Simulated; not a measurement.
# Preparing ZnS (F-43m) as a host crystal, part 2 of 2

Before any defect goes in: ZnS (F-43m) at rest, and how it screens a charge.

Plane-wave PAW DFT, r2SCAN; relaxation of the host's cell and atoms; PAW set soft_1 (the session's first sound run).

So far, mean electronic dielectric tensor: step 3 (dielectric tensors of the host) 6.09.

## 5. Defect free supercell at the zone centre

Level of this step: plane-wave PAW DFT, r2SCAN; single point of the defect-free host, a test of the k-point sampling; PAW set soft_1.

The supercell is run at the zone centre, to see how far that sampling misses the dense mesh.

System of this step: ZnS (F-43m). The cell holds 54 atoms: 27 Zn and 27 S. Its edges and angles: a = 11.435 Å, b = 11.435 Å, c = 11.435 Å, α = 60.0°, β = 60.0°, γ = 60.0°.

Input file pristine.sampling_gamma/input.yaml:

```yaml
crystal:
  lattice:
    - [0.0, 8.0854837747, 8.0854837747]
    - [8.0854837747, 0.0, 8.0854837747]
    - [8.0854837747, 8.0854837747, 0.0]
  atoms:
    - { symbol: Zn, position: [0.0, 0.0, 0.0] }
    - { symbol: S, position: [0.25, 0.25, 0.25] }
    - { symbol: Zn, position: [0.0, 0.0, 0.3333333333] }
    - { symbol: S, position: [0.25, 0.25, 0.5833333333] }
    - { symbol: Zn, position: [0.0, 0.0, 0.6666666667] }
    - { symbol: S, position: [0.25, 0.25, 0.9166666667] }
    - { symbol: Zn, position: [0.0, 0.3333333333, 0.0] }
    - { symbol: S, position: [0.25, 0.5833333333, 0.25] }
    - { symbol: Zn, position: [0.0, 0.3333333333, 0.3333333333] }
    - { symbol: S, position: [0.25, 0.5833333333, 0.5833333333] }
    - { symbol: Zn, position: [0.0, 0.3333333333, 0.6666666667] }
    - { symbol: S, position: [0.25, 0.5833333333, 0.9166666667] }
    - { symbol: Zn, position: [0.0, 0.6666666667, 0.0] }
    - { symbol: S, position: [0.25, 0.9166666667, 0.25] }
    - { symbol: Zn, position: [0.0, 0.6666666667, 0.3333333333] }
    - { symbol: S, position: [0.25, 0.9166666667, 0.5833333333] }
    - { symbol: Zn, position: [0.0, 0.6666666667, 0.6666666667] }
    - { symbol: S, position: [0.25, 0.9166666667, 0.9166666667] }
    - { symbol: Zn, position: [0.3333333333, 0.0, 0.0] }
    - { symbol: S, position: [0.5833333333, 0.25, 0.25] }
    - { symbol: Zn, position: [0.3333333333, 0.0, 0.3333333333] }
    - { symbol: S, position: [0.5833333333, 0.25, 0.5833333333] }
    - { symbol: Zn, position: [0.3333333333, 0.0, 0.6666666667] }
    - { symbol: S, position: [0.5833333333, 0.25, 0.9166666667] }
    - { symbol: Zn, position: [0.3333333333, 0.3333333333, 0.0] }
    - { symbol: S, position: [0.5833333333, 0.5833333333, 0.25] }
    - { symbol: Zn, position: [0.3333333333, 0.3333333333, 0.3333333333] }
    - { symbol: S, position: [0.5833333333, 0.5833333333, 0.5833333333] }
    - { symbol: Zn, position: [0.3333333333, 0.3333333333, 0.6666666667] }
    - { symbol: S, position: [0.5833333333, 0.5833333333, 0.9166666667] }
    - { symbol: Zn, position: [0.3333333333, 0.6666666667, 0.0] }
    - { symbol: S, position: [0.5833333333, 0.9166666667, 0.25] }
    - { symbol: Zn, position: [0.3333333333, 0.6666666667, 0.3333333333] }
    - { symbol: S, position: [0.5833333333, 0.9166666667, 0.5833333333] }
    - { symbol: Zn, position: [0.3333333333, 0.6666666667, 0.6666666667] }
    - { symbol: S, position: [0.5833333333, 0.9166666667, 0.9166666667] }
    - { symbol: Zn, position: [0.6666666667, 0.0, 0.0] }
    - { symbol: S, position: [0.9166666667, 0.25, 0.25] }
    - { symbol: Zn, position: [0.6666666667, 0.0, 0.3333333333] }
    - { symbol: S, position: [0.9166666667, 0.25, 0.5833333333] }
    - { symbol: Zn, position: [0.6666666667, 0.0, 0.6666666667] }
    - { symbol: S, position: [0.9166666667, 0.25, 0.9166666667] }
    - { symbol: Zn, position: [0.6666666667, 0.3333333333, 0.0] }
    - { symbol: S, position: [0.9166666667, 0.5833333333, 0.25] }
    - { symbol: Zn, position: [0.6666666667, 0.3333333333, 0.3333333333] }
    - { symbol: S, position: [0.9166666667, 0.5833333333, 0.5833333333] }
    - { symbol: Zn, position: [0.6666666667, 0.3333333333, 0.6666666667] }
    - { symbol: S, position: [0.9166666667, 0.5833333333, 0.9166666667] }
    - { symbol: Zn, position: [0.6666666667, 0.6666666667, 0.0] }
    - { symbol: S, position: [0.9166666667, 0.9166666667, 0.25] }
    - { symbol: Zn, position: [0.6666666667, 0.6666666667, 0.3333333333] }
    - { symbol: S, position: [0.9166666667, 0.9166666667, 0.5833333333] }
    - { symbol: Zn, position: [0.6666666667, 0.6666666667, 0.6666666667] }
    - { symbol: S, position: [0.9166666667, 0.9166666667, 0.9166666667] }
basis:
  ecutwfc: 500
  xc_grid: 2
hamiltonian:
  xc: r2scan
  pseudopotentials: { kind: paw, paw: { folder: soft_1 } }
kpoints:
  mp_grid: { grid: [1, 1, 1] }
scf:
  occupations: { method: fermi_dirac, width: 0.01 }
  max_iter: 100
  lower_state_search: "off"
checkpoint:
  write: "../pristine.sampling_gamma.run"
  compress: false
  write_wavefunctions: false
  write_every: 100000
```

Command:

```bash
$ dft run input.yaml --threads 32 --pin off --max-ram 84787MiB --backend cuda --events-out ev --progress --plain --runs-dir out --max-vram 78GiB
```

Numbers of over 12 decimals in the logs are rounded to 6 here.

Log:

```text
[...]
GPU FFT provider: cuFFT
GPU libraries: cuBLAS 13.8.1, cuFFT 12.4.0, cuSOLVER 12.3.2
[...]
Crystal: 54 atoms, lattice volume = 1057.178 Å³
Basis set: ecut = 500 eV, 26813 PW (Γ), exchange–correlation on 180×180×180 points (8 copies of the dense FFT grid, shifted against one another)
Bands: 297, of which v1, the nominal top of the filled ones, is band 243 counted from 1 (242 counted from 0)
Symmetry: 648 space group operations
[...]
k-points: 1
[...]
GPU buffer pool allocated for 729000 grid points (all kernels)
[...]
SCF iter   1: F=-114292.202503 eV  HF=-114299.327219 eV  |Δ(HF+E_count)|=         —  Δρ=5.45e-2  dr2=1.76e1  dr2_τ=4.86e-1  Hψ=1357
[...]
SCF iter   3: F=-114297.169093 eV  HF=-114297.703985 eV  |Δ(HF+E_count)|=   2.01e-1  Δρ=1.35e-2  dr2=1.29e0  dr2_τ=1.42e-2  Hψ=481
automatic band count: iteration 3 solves 281 bands in place of 297: the levels show a gap, and the empty bands left out lie too high to hold charge; the band table lists the bands solved (type scf.n_extra_bands for more)
SCF iter   4: F=-114297.628786 eV  HF=-114297.614221 eV  |Δ(HF+E_count)|=   8.98e-2  Δρ=3.78e-3  dr2=9.48e-2  dr2_τ=1.24e-3  Hψ=553
[...]
SCF iter   9: F=-114297.642042 eV  HF=-114297.642042 eV  |Δ(HF+E_count)|=   2.75e-7  Δρ=1.79e-6  dr2=3.40e-8  dr2_τ=2.26e-9  Hψ=993
SCF 1 converged in 9 iterations: F = -114297.642042 eV  dr2 = 3.40e-8
[...]
SCF converged after 9 iterations
Free energy (F): -114297.642042 eV
[...]
Internal energy: -114297.642042 eV  (E = F + TS)
E sigma→0 (E₀):  -114297.642042 eV
Fermi energy:    7.005240 eV
[...]
```

It took 1.4 s on 1 × NVIDIA GB200 with 32 threads of Arm Neoverse V2, shared host; peak memory 1.3 GiB; 3 s of CPU time.

## 6. Defect free supercell at the quarter point

The supercell is run at one point off the zone centre, to see how far that sampling misses the dense mesh.

pristine.sampling_quarter/input.yaml, as its differences from pristine.sampling_gamma/input.yaml of step 5:

```diff
@@ -67,3 +67,3 @@
 kpoints:
-  mp_grid: { grid: [1, 1, 1] }
+  mp_grid: { grid: [1, 1, 1], shift: [0.25, 0.25, 0.25] }
 scf:
@@ -73,3 +73,3 @@
 checkpoint:
-  write: "../pristine.sampling_gamma.run"
+  write: "../pristine.sampling_quarter.run"
   compress: false
```

Log:

```text
[...]
GPU FFT provider: cuFFT
GPU libraries: cuBLAS 13.8.1, cuFFT 12.4.0, cuSOLVER 12.3.2
[...]
Crystal: 54 atoms, lattice volume = 1057.178 Å³
Basis set: ecut = 500 eV, 26813 PW (Γ), exchange–correlation on 180×180×180 points (8 copies of the dense FFT grid, shifted against one another)
Bands: 297, of which v1, the nominal top of the filled ones, is band 243 counted from 1 (242 counted from 0)
Symmetry: 162 space group operations
k-points: 1
[...]
GPU buffer pool allocated for 729000 grid points (all kernels)
[...]
SCF iter   1: F=-114295.269823 eV  HF=-114302.058301 eV  |Δ(HF+E_count)|=         —  Δρ=5.38e-2  dr2=1.66e1  dr2_τ=4.26e-1  Hψ=1334
[...]
SCF iter   9: F=-114300.542505 eV  HF=-114300.542505 eV  |Δ(HF+E_count)|=   2.96e-7  Δρ=3.06e-6  dr2=6.81e-8  dr2_τ=3.60e-9  Hψ=977
SCF 1 converged in 9 iterations: F = -114300.542505 eV  dr2 = 6.81e-8
[...]
SCF converged after 9 iterations
Free energy (F): -114300.542505 eV
[...]
Internal energy: -114300.542505 eV  (E = F + TS)
E sigma→0 (E₀):  -114300.542505 eV
Fermi energy:    7.155535 eV
[...]
```

Run time: 1.7 s. Hardware: 1 × NVIDIA GB200 with 32 threads; peak memory 1.4 GiB; 3.6 s of CPU time.

## 7. Results

| Property | Result |
| --- | --- |
| primitive cell vectors, lengths | 3.812, 3.812, 3.812 Å |
| electronic dielectric constant | 6.09 |
| static dielectric constant | 9.21 |
| gap on the k-mesh of the response run (PBEsol) | 2.00 eV |
| energy an atom at the zone centre alone less that on the dense mesh | 0.103 eV |
| energy an atom at one point at (¼, ¼, ¼) less that on the dense mesh | 0.049 eV |

The k-mesh can miss the band edges, so this gap is an upper bound at this level. All at zero temperature.

[Logs are printed without paths, hosts, clocks, repeated set-up lines and the standing remarks that a program may print on its own settings, such as how far it seeks lower states.]

[Hosts, paths, dates, database ids (printed as entryN), source tags and the programs' standing remarks are cut or masked in the printed files.]

[Runs of the host that timed out are not shown.]

[For some hosts the program warned that the k-mesh of the response run may be too coarse for force constants and the static dielectric constant; such warnings are not always shown.]

[The program warned that the k-mesh of a response run behind this text may be too coarse: force constants, and the static dielectric constant and all else formed from them, are not shown converged.]
